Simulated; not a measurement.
# Quasiparticle gap of RbBrF4 (layers cut from the bulk crystal), part 2 of 3

How far does one-shot GW move the PBE gap of RbBrF4 (layers cut from the bulk crystal)?

PBE, then G0W0 on it, plane waves, PAW. Known limits of the many-body steps: finite bands, screening cutoff and k mesh; no spin-orbit coupling in G0W0; screening cutoff under 40 eV in some runs.

So far: The structure; Relaxation.

## (3) Bands along the symmetry lines

Levels along a band path and on the mesh show where this functional puts the band edges.

This step: DFT, PBE, plane waves, PAW.

The cell differs from the one that the last finished run ended in (c 32.500 → 28.500 Å).

File input.yaml:

```yaml
crystal:
  lattice:
    - [7.1571801264, 0.0, 0.0]
    - [0.0, 7.1571801264, 0.0]
    - [0.0, 0.0, 28.5]
  atoms:
    - { symbol: F, position: [0.9767126762, 0.2443116762, 0.45385248] }
    - { symbol: F, position: [0.7556883238, 0.7443116762, 0.45385248] }
    - { symbol: F, position: [0.2556883238, 0.5232873238, 0.45385248] }
    - { symbol: F, position: [0.4767126762, 0.0232873238, 0.45385248] }
    - { symbol: Rb, position: [0.1162005, 0.8837995, 0.5] }
    - { symbol: Rb, position: [0.6162005, 0.3837995, 0.5] }
    - { symbol: Br, position: [0.1162005, 0.3837995, 0.5] }
    - { symbol: Br, position: [0.6162005, 0.8837995, 0.5] }
    - { symbol: F, position: [0.2556883238, 0.5232873238, 0.54614752] }
    - { symbol: F, position: [0.4767126762, 0.0232873238, 0.54614752] }
    - { symbol: F, position: [0.7556883238, 0.7443116762, 0.54614752] }
    - { symbol: F, position: [0.9767126762, 0.2443116762, 0.54614752] }
  periodic: [true, true, false]
kpoints:
  mp_grid: { grid: [2, 2, 1] }
  band_path:
    path: [[0, 0, 0], [0.5, 0, 0], [0.5, 0.5, 0], [0, 0.5, 0], [0, 0, 0]]
    npoints: 10
hamiltonian:
  xc: pbe
scf:
  occupations: { method: fermi_dirac, width: 0.02 }
  n_extra_bands: 8
output:
  eigenvalues: true
  forces: true
  stress: true
  write_density: true
  write_potential: true
  elf: true
  volumetric_format: npy
```

Started as:

```console
> dft run input.yaml --threads 4 --pin off --max-ram 17510MiB --backend cpu --events-out ev --progress --plain --runs-dir out
```

Numbers of over 12 decimals in the logs are rounded to 6 here.

The program printed:

```text
[...]
Crystal: 12 atoms, lattice volume = 1459.919 Å³
Basis set: ecut = 420 eV, 28459 PW (Γ), exchange–correlation on 96×96×384 points (8 copies of the dense FFT grid, shifted against one another)
Bands: 52, of which v1, the nominal top of the filled ones, is band 44 counted from 1 (43 counted from 0)
Symmetry: 16 space group operations
[...]
k-points: 3 of 4
[...]
SCF iter   1: F=—  HF=-18564.832193 eV  |F-HF|=—  |Δ(HF+E_count)|=         —  Δρ=7.04e-4  dr2=9.56e-3  ethr=1.77e-3  ⟨swp⟩=15.0  Hψ=888  notcnv=0
[...]
SCF iter   6: F=-18564.838585 eV  HF=-18564.838585 eV  |F-HF|=1.02e-7  |Δ(HF+E_count)|=   1.01e-5  Δρ=2.60e-6  dr2=5.16e-8  ethr=1.14e-10  ⟨swp⟩=25.0  Hψ=1809  notcnv=0
SCF 1 converged in 6 iterations: F = -18564.838585 eV  dr2 = 5.16e-8
[...]
NSCF: frozen V_eff on 41 k-points
WARN: The output density's exchange-correlation potential varies sharply where the density is thin. Do not read a vacuum level from v_tot or v_xc, or from such a field of the output density. On a cell that repeats whose density bears no net charge and no dipole along the vacuum's axis use v_es (v_loc + v_h of the components); under efield.dipole_correction with no amplitude use v_es + v_field, which holds any externa [...]
SCF converged after 6 iterations
Free energy (F): -18564.838585 eV
[...]
Internal energy: -18564.838585 eV  (E = F + TS)
E sigma→0 (E₀):  -18564.838585 eV
Fermi energy:    -6.288610 eV
[...]
--- Forces (eV/Å), atoms counted from 1 ---
  atom   1  F      0.00574008     0.00574008    -0.00345512
  atom   2  F     -0.00574008     0.00574008    -0.00345512
  atom   3  F     -0.00574008    -0.00574008    -0.00345512
  atom   4  F      0.00574008    -0.00574008    -0.00345512
  atom   5  Rb     0.00000000    -0.00000000     0.00000000
  atom   6  Rb     0.00000000    -0.00000000     0.00000000
  atom   7  Br    -0.00000000     0.00000000     0.00000000
  atom   8  Br    -0.00000000     0.00000000     0.00000000
  atom   9  F     -0.00574008    -0.00574008     0.00345512
  atom  10  F      0.00574008    -0.00574008     0.00345512
  atom  11  F     -0.00574008     0.00574008     0.00345512
  atom  12  F      0.00574008     0.00574008     0.00345512
  max |Σ_I F_I| component: 2.60e-18 eV/Å
--- 2D stress c σ (N/m, compression-positive) ---
        0.208937       0.000000       0.000000
        0.000000       0.208937       0.000000
        0.000000       0.000000       0.000000
  P = ½ c Tr σ = 0.2089 N/m
--- Band table (eV) ---
  k-point 0: bands = [... 40 lower, -9.3378, -9.2133, -8.0800, -8.0800, -4.5254, -4.1707, -3.8888, -3.8888, ... 4 higher]
  k-point 1: bands = [... 40 lower, -9.2594, -9.2594, -8.0977, -8.0977, -4.3611, -4.3611, -3.9438, -3.9438, ... 4 higher]
  k-point 2: bands = [... 40 lower, -9.2584, -9.2584, -8.1096, -8.1096, -4.3741, -4.3741, -3.9832, -3.9832, ... 4 higher]
  ° read free of the cell's end (the report's vacuum.weakly_bound_levels)
```

Elapsed: 26 s, on 4 threads of Arm Neoverse V1, shared host; peak memory 2.7 GiB; 100 s of CPU time.

This step gave:

```yaml
filled_bands: 44
gap: 3.555 eV
valence_top_at: Γ
conduction_bottom_at: Γ
least_direct_gap: 3.555 eV
cell_height: 28.50 Å
thickness_between_outer_atoms: 2.630 Å
ionisation_potential_top_face: 8.080 eV
electron_affinity_top_face: 4.525 eV
```

Over mesh and path the gap is 3.555 eV, direct, at k = Γ. The program's warnings for this run: xc potential rough in thin density.

Electronic bands along the path, in eV, zero at the top of the highest nominally filled band:

| point | band 41 | band 42 | band 43 | band 44 | band 45 | band 46 | band 47 | band 48 |
| --- | --- | --- | --- | --- | --- | --- | --- | --- |
| Γ | -1.26 | -1.13 | 0.00 | 0.00 | 3.55 | 3.91 | 4.19 | 4.19 |
| halfway | -1.23 | -1.15 | -0.01 | -0.01 | 3.60 | 3.85 | 4.16 | 4.17 |
| X | -1.18 | -1.18 | -0.02 | -0.02 | 3.72 | 3.72 | 4.14 | 4.14 |
| halfway | -1.18 | -1.18 | -0.02 | -0.02 | 3.71 | 3.71 | 4.12 | 4.12 |
| S | -1.18 | -1.18 | -0.03 | -0.03 | 3.71 | 3.71 | 4.10 | 4.10 |
| halfway | -1.18 | -1.18 | -0.02 | -0.02 | 3.71 | 3.71 | 4.12 | 4.12 |
| Y | -1.18 | -1.18 | -0.02 | -0.02 | 3.72 | 3.72 | 4.14 | 4.14 |
| halfway | -1.23 | -1.15 | -0.01 | -0.01 | 3.60 | 3.85 | 4.16 | 4.17 |
| Γ | -1.26 | -1.13 | 0.00 | 0.00 | 3.55 | 3.91 | 4.19 | 4.19 |

Electrostatic potential energy in the ca plane at fractional y = 0.384, with atoms of Rb and Br within 0.2 Å of it. With pseudopotentials it is smooth inside the atoms' cores, unlike the true potential.

Ten even steps from '0' (-45 eV) to '9' (0 eV), each cell a mean:
```
99999999999999999988778899999999999999999999
99999999999999999999889999999999999999999999
99999999999999999999999999999999999999999999
99999999999999999998888999999999999999999999
99999999999999999986557899999999999999999999
99999999999999999862003789999999999999999999
99999999999999999840000589999999999999999999
99999999999999999840000589999999999999999999
99999999999999999862003789999999999999999999
99999999999999999886557899999999999999999999
99999999999999999998888999999999999999999999
99999999999999999999999999999999999999999999
99999999999999999999889999999999999999999999
99999999999999999988778899999999999999999999
99999999999999999874225899999999999999999999
99999999999999999850000689999999999999999999
99999999999999999830000589999999999999999999
99999999999999999850000689999999999999999999
99999999999999999874125889999999999999999999
```
Columns run along c (16.0 Å, from fractional 0.24 to 0.80 of the cell; values clipped at the 3rd and 97th percentile), rows up along a (7.2 Å). Atoms in or near the plane, at fractional coordinates: Rb at (0.50, 0.62), Br at (0.50, 0.12).

ELF in the ca plane at fractional y = 0.384, with atoms of Rb and Br within 0.2 Å of it. It is the smooth field of the valence electrons, not physical close to the nuclei.

Ten even steps from '0' (0.00) to '9' (0.87), each cell a mean:
```
00000000000000000135422664235421000000000000
00000000000000000134420111134320000000000000
00000000000000000012100000012110000000000000
00000000000000000000001342000000000000000000
00000000000000000000147998620000000000000000
00000000000000000000489989961000000000000000
00000000000000000002699438983000000000000000
00000000000000000002699427983000000000000000
00000000000000000000489989961000000000000000
00000000000000000000148999620000000000000000
00000000000000000000001342000000000000000000
00000000000000000012100000012110000000000000
00000000000000000134420110134320000000000000
00000000000000000135422563235421000000000000
00000000000000000123326997323310000000000000
00000000000000000001147436521100000000000000
00000000000000000000144002620000000000000000
00000000000000000001147335621000000000000000
00000000000000000123326998423310000000000000
```
Columns run along c (16.0 Å, from fractional 0.20 to 0.76 of the cell), rows up along a (7.2 Å). Atoms in or near the plane, at fractional coordinates: Rb at (0.50, 0.62), Br at (0.50, 0.12).

## (4) The quasiparticle correction

G0W0 replaces the xc potential by a self-energy built once from the orbitals of the start. Levels are corrected in the window of bands that the input names, at points of the mesh.

This step: G0W0 on PBE, plane waves, PAW.

input.yaml, the sections that differ from step 3:

```yaml
kpoints:
  mp_grid: { grid: [2, 2, 1] }
scf:
  occupations: { method: fixed }
  convergence: { dr2_threshold: 1.0e-10 }
gw:
  n_empty_bands: 1000
  ecut_chi: 45.0
  qp_bands: [v4, c4]
  qp_kpoints: band_edges
  screening: { model: contour_deformation }
# crystal, hamiltonian: as in step 3
# output: removed
```

The program printed:

```text
[...]
Crystal: 12 atoms, lattice volume = 1459.919 Å³
Basis set: ecut = 420 eV, 28459 PW (Γ)
Bands: 56, of which v1, the nominal top of the filled ones, is band 44 counted from 1 (43 counted from 0)
Symmetry: 16 space group operations
[...]
k-points: 3 of 4
[...]
SCF iter   1: F=—  HF=-18564.834381 eV  |F-HF|=—  |Δ(HF+E_count)|=         —  Δρ=7.07e-4  dr2=9.64e-3  ethr=1.77e-3  ⟨swp⟩=6.0  Hψ=684  notcnv=0  defer=30
[...]
SCF iter   8: F=-18564.838969 eV  HF=-18564.838969 eV  |F-HF|=7.28e-12  |Δ(HF+E_count)|=   1.19e-8  Δρ=6.84e-8  dr2=3.06e-11  ethr=1.00e-12  ⟨swp⟩=23.0  Hψ=1307  notcnv=0
SCF 1 converged in 8 iterations: F = -18564.838969 eV  dr2 = 3.06e-11
[...]
WARN: eigensolver did not converge (k=2): 2 band(s) unlocked after 6 eigensolves, warm-restarted (20 sweeps on the last) at ethr=1.05e-11 eV (storage-precision floor; scheduled 1.00e-12 eV) (lowest unlocked band 1047, counted from 0; max residual 2.69e-5 eV among the unlocked bands, 2.69e-5 eV over every band; other slots of this pass that fall short are told together in one closing line; warning suppressed until the next SCF loop or pass starts)
G₀W₀ screening: q 1/3
[... further progress lines ...]
SCF converged after 8 iterations
Free energy (F): -18564.838969 eV
[...]
Internal energy: -18564.838969 eV  (E = F + TS)
E sigma→0 (E₀):  -18564.838969 eV
Fermi energy:    -8.079958 eV
[...]
--- Band table (eV) ---
  k-point 0: bands = [... 40 lower, -9.3378, -9.2132, -8.0800, -8.0800, -4.5253, -4.1706, -3.8887, -3.8887, ... 8 higher]
  k-point 1: bands = [... 40 lower, -9.2593, -9.2593, -8.0977, -8.0977, -4.3610, -4.3610, -3.9437, -3.9437, ... 8 higher]
  k-point 2: bands = [... 40 lower, -9.2583, -9.2583, -8.1095, -8.1095, -4.3740, -4.3740, -3.9831, -3.9831, ... 8 higher]
  ° read free of the cell's end (the report's vacuum.weakly_bound_levels)
  °? not known for the slab's own: over its row's bound_up_to_ev there, or no deeper under its free states than its continued_xc_part_ev in size
--- G₀W₀: contour deformation, 5 samples at zero and on the imaginary axis and 1 off it, 4 q-points, 1000 empty bands' worth ---
  eigenvalues of the whole cell's RPA ε∞ on this k-mesh (on a slab, of 1 + 4πα/V) = 1.0925, 1.1828, 1.1828; static W/v taken at q = 0 is 0.885795
  band pass: the eigensolver left bands unlocked in 1 slot; of largest residual, k=2: 1 band unlocked, the lowest band 1048 (counted from 1), max residual 2.69e-5 eV over all its bands; `*` marks the rows of those k-points, and any row can be off: every row's sums read bands of every k-point
  gw.qp_kpoints: band_edges: 3 of 3 stored k-points solved, in 1 pass; an edge of the gap read off the rows below is read off those points alone
    ik  band        ε_KS         Σx   Σc(E_QP)       V_xc       Z   E_QP_lin       E_QP  E_QP is
     0    41     -9.3378   -28.1602     2.9123   -23.3342  0.8076   -11.2889   -11.2516  root
     0    42     -9.2132   -28.6734     2.9151   -23.8833  0.8070   -11.1230   -11.0883  root
     0    43     -8.0800   -27.0454     3.6096   -21.0240  0.8212   -10.5669   -10.4918  root
     0    44     -8.0800   -27.0454     3.6096   -21.0240  0.8212   -10.5669   -10.4918  root
     0    45     -4.5253   -16.1259    -1.5832   -20.4439  0.8474    -1.7427    -1.7905  root
     0    46     -4.1706   -17.3608    -1.7136   -21.9965  0.8396    -1.1814    -1.2485  root
     0    47     -3.8887   -16.9905    -1.7716   -21.6570  0.8436    -0.9216    -0.9938  root
     0    48     -3.8887   -16.9905    -1.7716   -21.6570  0.8436    -0.9216    -0.9938  root
     1    41     -9.2593   -28.5386     2.9354   -23.7110  0.8068   -11.1876   -11.1515  root
     1    42     -9.2593   -28.5386     2.9354   -23.7110  0.8068   -11.1876   -11.1515  root
     1    43     -8.0977   -26.9416     3.5940   -20.9345  0.8214   -10.5860   -10.5108  root
     1    44     -8.0977   -26.9416     3.5940   -20.9345  0.8214   -10.5860   -10.5108  root
     1    45     -4.3610   -16.6793    -1.6449   -21.1463  0.8438    -1.4833    -1.5390  root
     1    46     -4.3610   -16.6793    -1.6449   -21.1463  0.8438    -1.4833    -1.5390  root
     1    47     -3.9437   -16.7200    -1.7415   -21.3138  0.8453    -1.0258    -1.0914  root
     1    48     -3.9437   -16.7200    -1.7415   -21.3138  0.8453    -1.0258    -1.0914  root
     2    41     -9.2583   -28.5284     2.9253   -23.7125  0.8070   -11.1847   -11.1489  root *
     2    42     -9.2583   -28.5284     2.9253   -23.7125  0.8070   -11.1847   -11.1489  root *
     2    43     -8.1095   -26.8723     3.5843   -20.8759  0.8215   -10.5968   -10.5216  root *
     2    44     -8.1095   -26.8723     3.5843   -20.8759  0.8215   -10.5968   -10.5216  root *
     2    45     -4.3740   -16.5990    -1.6516   -21.0685  0.8441    -1.5007    -1.5560  root *
     2    46     -4.3740   -16.5990    -1.6516   -21.0685  0.8441    -1.5007    -1.5560  root *
     2    47     -3.9831   -16.6038    -1.7199   -21.1536  0.8460    -1.0910    -1.1532  root *
     2    48     -3.9831   -16.6038    -1.7199   -21.1536  0.8460    -1.0910    -1.1532  root *
```

Elapsed: 8.8 min, on 4 threads; peak memory 14 GiB; 34 min of CPU time.

Numbers from this step:

- bands summed: 1044
- plane waves in the screening matrix: 1003
- q-points in the mesh: 4
- G0W0 gap over the corrected points: 8.701 eV
- k of the valence top: 0, 0, 0
- k of the conduction bottom: 0, 0, 0
- starting gap on the mesh: 3.555 eV
- Z at the valence top: 0.8212
- Z at the conduction bottom: 0.8474
- least direct G0W0 gap over the corrected points: 8.701 eV

Over all 3 irreducible mesh points the G0W0 gap is 8.701 eV, direct, at k = Γ. The PBE gap of this run on the mesh is 3.555 eV. The two states that bound the G0W0 gap lie that far apart at the start, so the correction of the gap is 8.701 − 3.555 = +5.146 eV. The program's warnings for this run: eigensolver not converged.

Labels follow the order of the start: v1 is the top filled band, c1 the lowest empty one; levels that stay degenerate share a row, the window can cut a multiplet, doubted levels are not marked in this list, bands outside the window were not corrected, and the list may be a part of the corrected levels. The levels before and after the correction (eV, zero at the valence-band top of each column):

|  | conduction bottom | valence top |
| --- | --- | --- |
| Kohn-Sham | 3.55 | 0.00 |
| G0W0 | 8.70 | 0.00 |

|  | level | occupation | energy (eV) |
| --- | --- | --- | --- |
| Kohn-Sham | Γ v4 | 2 | -1.258 |
| Kohn-Sham | Γ v3 | 2 | -1.133 |
| Kohn-Sham | Γ v2-v1 | 2 | 0.000 |
| Kohn-Sham | Γ c1 | 0 | 3.555 |
| Kohn-Sham | Γ c2 | 0 | 3.909 |
| Kohn-Sham | Γ c3-c4 | 0 | 4.191 |
| G0W0 | Γ v4 | 2 | -0.760 |
| G0W0 | Γ v3 | 2 | -0.596 |
| G0W0 | Γ v2-v1 | 2 | 0.000 |
| G0W0 | Γ c1 | 0 | 8.701 |
| G0W0 | Γ c2 | 0 | 9.243 |
| G0W0 | Γ c3-c4 | 0 | 9.498 |

The parts of the quasiparticle energy for the two states that bound the G0W0 gap, in eV on the run's own scale (QP = start + Σx + Σc − Vxc, with Σc at the quasiparticle energy):

| edge | k | band | start | Σx | Σc | Vxc | Z | QP |
| --- | --- | --- | --- | --- | --- | --- | --- | --- |
| valence top | Γ | 43 | −8.080 | −27.045 | 3.610 | −21.024 | 0.821 | −10.492 |
| conduction bottom | Γ | 45 | −4.525 | −16.126 | −1.583 | −20.444 | 0.847 | −1.790 |

[end of part 2 of 3]

[Paths, hosts, dates, memory and timing lines, banners, echoed tables and standing remarks are left out of the program output.]

[Logs are printed without paths, hosts, clocks, repeated set-up lines and the standing remarks that a program may print on its own settings, such as how far it seeks lower states.]

[Runs of the session that timed out or met a known fault of the program may be left out.]

[Cells called generated may have been cut or substituted from an entry of the Crystallography Open Database or the Materials Project.]

[Hosts, paths, dates, database ids (printed as entryN), source tags and the programs' standing remarks are cut or masked in the printed files.]
